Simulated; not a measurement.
## hypothetical GdYSn: which magnetic order is lowest

A self-consistent run ends on one state, which hangs on the start. Several orders of hypothetical GdYSn are therefore started and their energies compared.

Main program and level: unnamed code; PBE with U = 6 eV on Gd f; plane-wave spin-polarised DFT, collinear, default PAW files, relaxation of atoms and cell.

Report form: the programs' logs are mostly left out.

In doubt: couplings from runs with rigid moments are approximate, which bears on exchange couplings and what follows from them.

## 1. Starting point

Symmetry: I4/mmm, No. 139, tetragonal system. The conventional cell has a = 4.462 Å, b = 4.462 Å, c = 16.521 Å, α = 90.00°, β = 90.00°, γ = 90.00°. Gd has 5 Sn at 3.29 to 3.33 Å and 4 Y at 3.68 Å nearest. Y has 4 Sn at 3.00 Å and 4 Y at 3.16 Å and 4 Gd at 3.68 Å nearest. Nearest to Sn lie 4 Y at 3.00 Å and 5 Gd at 3.29 to 3.33 Å. invented: NdScSi (I4/mmm) with Gd for Nd, Sn for Si, Y for Sc. Farther neighbours are not listed.

## 2. A first, coarse relaxation

Cell and atoms are relaxed together, until forces and stress fall under their thresholds.

input.yaml reads:

```yaml
crystal:
  lattice:
    - [-2.231048, 2.231048, 8.260261]
    - [2.231048, -2.231048, 8.260261]
    - [2.231048, 2.231048, -8.260261]
  atoms:
    - { symbol: Gd, position: [0.676924, 0.676924, 0.0], spin: 7.0 }
    - { symbol: Gd, position: [0.323076, 0.323076, 0.0], spin: 7.0 }
    - { symbol: "Y", position: [0.0, 0.5, 0.5] }
    - { symbol: "Y", position: [0.5, 0.0, 0.5] }
    - { symbol: Sn, position: [0.878624, 0.878624, 0.0] }
    - { symbol: Sn, position: [0.121376, 0.121376, 0.0] }
magnetization:
  spin_polarized: true
kpoints:
  mp_grid: { grid: [10, 10, 10] }
hamiltonian:
  xc: pbe
  hubbard:
    sites: [{ species: Gd, l: f, u_eff: 6.0 }]
    projectors: ortho-atomic
scf:
  occupations: { method: fermi_dirac, width: 0.1 }
  lower_state_search: "off"
relax:
  adjacent_minimum: "off"
  f_tol: 0.05
  max_steps: 40
  cell: { stress_tol: 0.5 }
```

Command:

```sh
> dft run input.yaml --threads 4 --pin off --max-ram 8192MiB --backend cpu --events-out ev --progress --plain --runs-dir out
```

It took 3.2 min on 4 threads of Arm Neoverse V2, shared host; peak memory 2.3 GiB.

The steps of the relaxation:

```csv
step,energy less that of the first step (eV),largest force component (eV/Å),pressure (GPa),volume (Å³)
1,0.0000,2.1192,7.27,164.46
2,-0.6920,0.1332,1.05,175.40
3,-0.7021,0.0266,0.38,177.21
4,-0.7093,0.0093,0.02,178.73
5*,-0.7116,0.0093,0.04,178.73
```

Relaxation steps marked * repeat the geometry before them on a plane-wave basis chosen anew for their cell, so energy and pressure can jump there.

The run keeps the 16 symmetry operations that it works with, so distortions that break them were not tested.

```csv
"conventional cell, symmetrised",before,after,change
a (Å),4.462,4.598,+3.0 %
b (Å),4.462,4.598,+3.0 %
c (Å),16.521,16.907,+2.3 %
volume (Å³/atom),27.41,29.79,+8.7 %
```

The atoms that moved most (Å, as changes of fractional coordinates times the final cell):

```csv
atom,dx,dy,dz,length
Sn6,0.000,0.000,0.220,0.220
Sn5,0.000,0.000,-0.220,0.220
```

The relaxed structure:

```cif
data_structure
_symmetry_space_group_name_H-M 'P 1'
_symmetry_Int_Tables_number 1
_cell_length_a 9.0573
_cell_length_b 9.0573
_cell_length_c 9.0573
_cell_angle_alpha 150.591
_cell_angle_beta 150.591
_cell_angle_gamma 42.074
_cell_volume 178.73
loop_
_atom_site_label
_atom_site_type_symbol
_atom_site_fract_x
_atom_site_fract_y
_atom_site_fract_z
_atom_site_occupancy
Gd1 Gd 0.67700 0.67700 0.00000 1
Gd2 Gd 0.32300 0.32300 0.00000 1
Y3 Y 0.00000 0.50000 0.50000 1
Y4 Y 0.50000 0.00000 0.50000 1
Sn5 Sn 0.86560 0.86560 0.00000 1
Sn6 Sn 0.13440 0.13440 0.00000 1
```

The relaxation ends with a largest force component of 0.0093 eV/Å and a pressure of 0.04 GPa.

## 3. Relaxing the structure

This relaxation starts from the cell in which the run before ended, with a plane-wave basis chosen for that cell.

input.yaml, the sections that differ from step 2:

```yaml
crystal:
  lattice:
    - [-2.29902357, 2.29902357, 8.45366587]
    - [2.29902357, -2.29902357, 8.45366587]
    - [2.29902357, 2.29902357, -8.45366587]
  atoms:
    - { symbol: Gd, position: [0.67700331, 0.67700331, 0.0], spin: 7.0 }
    - { symbol: Gd, position: [0.32299669, 0.32299669, 0.0], spin: 7.0 }
    - { symbol: "Y", position: [0.0, 0.5, 0.5] }
    - { symbol: "Y", position: [0.5, 0.0, 0.5] }
    - { symbol: Sn, position: [0.86560492, 0.86560492, 0.0] }
    - { symbol: Sn, position: [0.13439508, 0.13439508, 0.0] }
kpoints:
  mp_grid: { grid: [14, 14, 14] }
relax:
  adjacent_minimum: "off"
  f_tol: 0.01
  max_steps: 60
  cell: {}
# magnetization, hamiltonian, scf: as in step 2
```

Run time: 4.9 min. Hardware: 4 threads; peak memory 4.8 GiB.

The steps of the relaxation:

```csv
step,energy less that of the first step (eV),largest force component (eV/Å),pressure (GPa),volume (Å³)
1,0.0000,0.0093,0.05,178.73
2,-0.0001,0.0057,-0.01,178.96
3*,-0.0001,0.0057,-0.01,178.96
```

Relaxation steps marked * repeat the geometry before them on a plane-wave basis chosen anew for their cell, so energy and pressure can jump there.

Forces are held to the 16 operations that the run works with; a distortion that breaks them can't arise in this run.

```csv
"conventional cell, symmetrised",before,after,change
a (Å),4.598,4.603,+0.1 %
b (Å),4.598,4.603,+0.1 %
c (Å),16.907,16.893,-0.1 %
volume (Å³/atom),29.79,29.83,+0.1 %
```

The relaxed structure:

```
Gd Y Sn
1.0
    -2.30147    2.30147    8.44673
     2.30147   -2.30147    8.44673
     2.30147    2.30147   -8.44673
Gd Y Sn
2 2 2
Direct
  0.67707 0.67707 0.00000
  0.32293 0.32293 0.00000
  0.00000 0.50000 0.50000
  0.50000 0.00000 0.50000
  0.86554 0.86554 0.00000
  0.13446 0.13446 0.00000
```

## 4. Start 1: ferro ++

The first start has every moment pointing the same way.

input.yaml, the sections that differ from step 3:

```yaml
crystal:
  lattice:
    - [-2.30147129, 2.30147129, 8.44673142]
    - [2.30147129, -2.30147129, 8.44673142]
    - [2.30147129, 2.30147129, -8.44673142]
  atoms:
    - { symbol: Gd, position: [0.67707474, 0.67707474, 0.0], spin: 7.0 }
    - { symbol: Gd, position: [0.32292526, 0.32292526, 0.0], spin: 7.0 }
    - { symbol: "Y", position: [0.0, 0.5, 0.5] }
    - { symbol: "Y", position: [0.5, 0.0, 0.5] }
    - { symbol: Sn, position: [0.86553559, 0.86553559, 0.0] }
    - { symbol: Sn, position: [0.13446441, 0.13446441, 0.0] }
checkpoint:
  write: ground.run
  compress: false
  write_wavefunctions: false
  write_every: 100000
output:
  write_density: true
  write_potential: true
  elf: true
  volumetric_format: npy
# magnetization, kpoints, hamiltonian, scf: as in step 3
# relax: removed
```

It took 2.5 min on 4 threads; peak memory 3.9 GiB.

Site moment by atom:

```csv
atom,site moment (μB)
Gd1,7.27
Gd2,7.27
Y3,0.05
Y4,0.05
Sn5,-0.06
Sn6,-0.06
```

The run ends ferromagnetic, with moments up to 7.27 μB.

Spin density in the ac plane of the conventional cell at fractional y = 0.000, with atoms of Gd and Y and Sn within 0.2 Å of it.

Ten even steps from '_' (0 e/Å³) to '@' (12 e/Å³), each cell a mean:
```
____________________________
____________________________
____________________________
____________________________
____________________________
____________________________
..__________________________
@@==____________________..##
::..______________________::
____________________________
____________________________
____________________________
____________________________
____________________________
____________________________
++::____________________..==
%%--____________________..**
____________________________
____________________________
____________________________
____________________________
____________________________
____________________________
____________________________
```
Columns run along a (4.6 Å), rows up along c (16.9 Å), edges of the conventional cell, whose origin can differ from the input's. Atoms in or near the plane, at fractional coordinates: Gd at (0.00, 0.68), Gd at (0.00, 0.32), Y at (0.50, 0.00), Y at (0.50, 0.50), Sn at (0.00, 0.87), Sn at (0.00, 0.13).

Valence density in the ac plane of the conventional cell at fractional y = 0.000, with atoms of Gd and Y and Sn within 0.2 Å of it. It is the smooth field of the valence electrons, not physical close to the nuclei.

Ten steps, logarithmic in the rise over the least value, from '_' (0 e/Å³) to '@' (12 e/Å³), each cell a mean:
```
........--++******==::......
--::::....::::::::......::--
%%##==::..________..::--**%%
@@%%++::..________..::--**@@
==--::..____________..::--==
......__________________....
**++--..______________::==**
@@%%**--____________..==##@@
%%##==::____________..--**##
::....__________________..::
________..::====--::..______
____....==**####**++::..____
______..--++******==::..____
________....::::::..________
--::..________________..::--
%%##++::____________..==**%%
@@%%**--____________..==##@@
++==::..______________..--++
......________________......
++==--....__________..::==++
@@%%++::..________..::==##@@
##**==::..________....--++##
::::......--====--::......::
..__....==**####**++::..__..
```
Columns run along a (4.6 Å), rows up along c (16.9 Å), edges of the conventional cell, whose origin can differ from the input's. Atoms in or near the plane, at fractional coordinates: Gd at (0.00, 0.68), Gd at (0.00, 0.32), Y at (0.50, 0.00), Y at (0.50, 0.50), Sn at (0.00, 0.87), Sn at (0.00, 0.13).

ELF in the ac plane of the conventional cell at fractional y = 0.000, with atoms of Gd and Y and Sn within 0.2 Å of it. It is the smooth field of the valence electrons, not physical close to the nuclei.

Ten even steps from '0' (0.02) to '9' (0.82), each cell a mean:
```
65315998972246
45542233223554
01345422355421
01346533465320
44566432456644
33333333333333
77410123211367
59940122101797
88620123211478
32211111111223
76422355421367
87326987983258
87425998973268
55421233212355
43211222211134
89730123211599
69840122101698
65311223211245
44454433345444
33466532466543
00346533465310
12355321245431
55532355432455
65216997983135
```
Columns run along a (4.6 Å), rows up along c (16.9 Å), edges of the conventional cell, whose origin can differ from the input's. Atoms in or near the plane, at fractional coordinates: Gd at (0.00, 0.68), Gd at (0.00, 0.32), Y at (0.50, 0.00), Y at (0.50, 0.50), Sn at (0.00, 0.87), Sn at (0.00, 0.13).

## 5. Order 2, typed as antiferro +−

Opposed moments come next; the k mesh has the same density, so that energies compare.

Edit input.yaml of step 4 so:

```diff
@@ -7,3 +7,3 @@
     - { symbol: Gd, position: [0.67707474, 0.67707474, 0.0], spin: 7.0 }
-    - { symbol: Gd, position: [0.32292526, 0.32292526, 0.0], spin: 7.0 }
+    - { symbol: Gd, position: [0.32292526, 0.32292526, 0.0], spin: -7.0 }
     - { symbol: "Y", position: [0.0, 0.5, 0.5] }
@@ -29,6 +29 @@
   write_every: 100000
-output:
-  write_density: true
-  write_potential: true
-  elf: true
-  volumetric_format: npy
```

It took 2.7 min on 4 threads; peak memory 4.2 GiB.

Site moment by atom:

```csv
atom,site moment (μB)
Gd1,7.17
Gd2,-7.17
Y3,0.00
Y4,0.00
Sn5,0.03
Sn6,-0.03
```

The run ends antiferromagnetic, with moments up to 7.17 μB, 17.4 meV an atom above the first run in free energy.

## 6. Start 3: antiferro q=(1/2,1/2,1/2) +−+−

Wavevectors q are in fractions of the reciprocal vectors of the first cell as typed.

This order needs a doubled cell of 12 atoms.

input.yaml, the sections that differ from step 5:

```yaml
crystal:
  lattice:
    - [-4.60294258, 4.60294258, 16.89346284]
    - [0.0, 0.0, 16.89346284]
    - [0.0, 4.60294258, 0.0]
  atoms:
    - { symbol: Gd, position: [0.0, 0.67707474, 0.0], spin: 7.0 }
    - { symbol: Gd, position: [0.5, 0.67707474, 0.0], spin: -7.0 }
    - { symbol: Gd, position: [0.0, 0.32292526, 0.0], spin: 7.0 }
    - { symbol: Gd, position: [0.5, 0.32292526, 0.0], spin: -7.0 }
    - { symbol: "Y", position: [0.5, 0.5, 0.5] }
    - { symbol: "Y", position: [0.0, 0.5, 0.5] }
    - { symbol: "Y", position: [0.0, 0.0, 0.5] }
    - { symbol: "Y", position: [0.5, 0.0, 0.5] }
    - { symbol: Sn, position: [0.0, 0.86553559, 0.0] }
    - { symbol: Sn, position: [0.5, 0.86553559, 0.0] }
    - { symbol: Sn, position: [0.0, 0.13446441, 0.0] }
    - { symbol: Sn, position: [0.5, 0.13446441, 0.0] }
kpoints:
  mp_grid: { grid: [7, 14, 14] }
# magnetization, hamiltonian, scf, checkpoint: as in step 5
```

Run time: 2.9 min. Hardware: 4 threads; peak memory 7.2 GiB; 11 min of CPU time.

Site moment by atom:

```csv
atom,site moment (μB)
Gd1,7.18
Gd2,-7.18
Gd3,7.18
Gd4,-7.18
Y5,-0.04
Y6,0.04
Y7,-0.04
Y8,0.04
Sn9,0.03
Sn10,-0.03
Sn11,0.03
Sn12,-0.03
```

The run ends antiferromagnetic, with moments up to 7.18 μB, 15.6 meV an atom above the first run in free energy.

## 7. Run 4 (antiferro q=(0,1/2,0) +−−+)

This order needs a doubled cell of 12 atoms.

This run holds the same structure in another cell (a 18.104 → 9.052 Å, b 16.893 → 18.104 Å, c 4.603 → 9.052 Å, α 90.0 → 150.5°, β 75.3 → 150.5°, γ 21.1 → 42.1°).

input.yaml, the sections that differ from step 6:

```yaml
crystal:
  lattice:
    - [-2.30147129, 2.30147129, 8.44673142]
    - [4.60294258, -4.60294258, 16.89346284]
    - [2.30147129, 2.30147129, -8.44673142]
  atoms:
    - { symbol: Gd, position: [0.67707474, 0.33853737, 0.0], spin: 7.0 }
    - { symbol: Gd, position: [0.67707474, 0.83853737, 0.0], spin: -7.0 }
    - { symbol: Gd, position: [0.32292526, 0.16146263, 0.0], spin: -7.0 }
    - { symbol: Gd, position: [0.32292526, 0.66146263, 0.0], spin: 7.0 }
    - { symbol: "Y", position: [0.0, 0.25, 0.5] }
    - { symbol: "Y", position: [0.0, 0.75, 0.5] }
    - { symbol: "Y", position: [0.5, 0.0, 0.5] }
    - { symbol: "Y", position: [0.5, 0.5, 0.5] }
    - { symbol: Sn, position: [0.86553559, 0.432767795, 0.0] }
    - { symbol: Sn, position: [0.86553559, 0.932767795, 0.0] }
    - { symbol: Sn, position: [0.13446441, 0.067232205, 0.0] }
    - { symbol: Sn, position: [0.13446441, 0.567232205, 0.0] }
kpoints:
  mp_grid: { grid: [14, 7, 14] }
# magnetization, hamiltonian, scf, checkpoint: as in step 6
```

Elapsed: 29 s, on 4 threads; peak memory 6.1 GiB.

The run ended with an error.

The program's message: “Error: memory limit exceeded: the `cold-start seed` phase needs 15.53 GiB against the run's memory maximum of 8.00 GiB; largest carriers: wavefunctions 9.31 GiB, hubbard atomic tables 5.58 GiB, unmode …”

The program's reason: memory limit exceeded: the `cold-start seed` phase needs 15.53 GiB against the run's memory maximum of 8.00 GiB.

## 8. Energies of the orders

Lowest of the starts tried; no proof of the ground state. Ranking, by row:

```csv
typed order,final state,order kept,energy over the lowest (meV an atom),energy (meV a magnetic atom),largest moment (μB),net moment (μB a cell),atoms
ferro ++,ferromagnetic,yes,0,0,7.274,15.39,6
"antiferro q=(1/2,1/2,1/2) +-+-",antiferromagnetic,yes,15.63,46.89,7.179,0,12
antiferro +-,antiferromagnetic,yes,17.42,52.25,7.165,0,6
```

## 9. Against a Heisenberg model

Couplings from a run on the lowest state (rigid moments), for some of the shells:

```csv
pair,distance (Å),mean J (meV),range within the shell (meV)
Gd–Gd,4.08,6.16,0
Gd–Gd,4.60,1.41,0
Gd–Gd,5.98,0.659,0
Gd–Gd,6.51,-8.8e-4,0
Gd–Gd,7.55,0.460,0
Gd–Gd,7.68,0.0522,0
Gd–Gd,8.84,0.0773,0
Gd–Gd,9.05,0.0566,0
```

With E = −Σ J e·e over ordered pairs, summed pair by pair out to 11.90 Å, the orders cost (meV a magnetic atom):

```csv
typed order,self-consistent,from the couplings
ferro ++,0.0,0.0
"antiferro q=(1/2,1/2,1/2) +-+-",46.9,52.7
antiferro +-,52.3,55.2
```

## 10. Outcome

| Quantity | Value |
| --- | --- |
| lowest state found | ferromagnetic (typed ferro ++) |
| largest site moment in that state | 7.27 μB |
| net moment a cell in that state | 15.4 μB |
| next state | antiferromagnetic, 46.9 meV a magnetic atom higher |

In words: Of the runs that finished, the ferromagnetic state from the start «ferro ++» lies lowest, with moments up to 7.27 μB, 47 meV a magnetic atom below the next, an antiferromagnetic state. The moments on Gd change by no more than 2 % between the orders, so they keep their size. The couplings rank the orders as the self-consistent runs do; the largest miss is 5.79 meV, on an order at 46.9 meV. Not in the ranking, since the run did not finish: «antiferro q=(0,1/2,0) +−−+». These are free energies at a smearing of 0.1 eV. Over both relaxations the volume changed by +8.8 %. The shortest Gd–Gd distance went from 3.97 to 4.08 Å.

**Limits.** Only free energies at a smearing of 0.1 eV are compared; with states at the Fermi level the differences shift at zero width. Only the starts of this study were tried; further patterns, canted and longer-period orders are not in the ranking. The program's own search for lower states was off in the run that this rests on. The 4f shell is half filled, so it carries no orbital moment to first order.

[Logs and program files are shortened in this print: banners, set-up blocks, solver, clock and traceback lines can be left out without a mark of their own.]

[Logs are printed without paths, hosts, clocks, repeated set-up lines and the standing remarks that a program may print on its own settings, such as how far it seeks lower states.]

[Hosts, paths, dates, database ids (printed as entryN), source tags and the programs' standing remarks are cut or masked in the printed files.]

[Where a cell is said to come from a database of computed structures, the database is the Materials Project.]
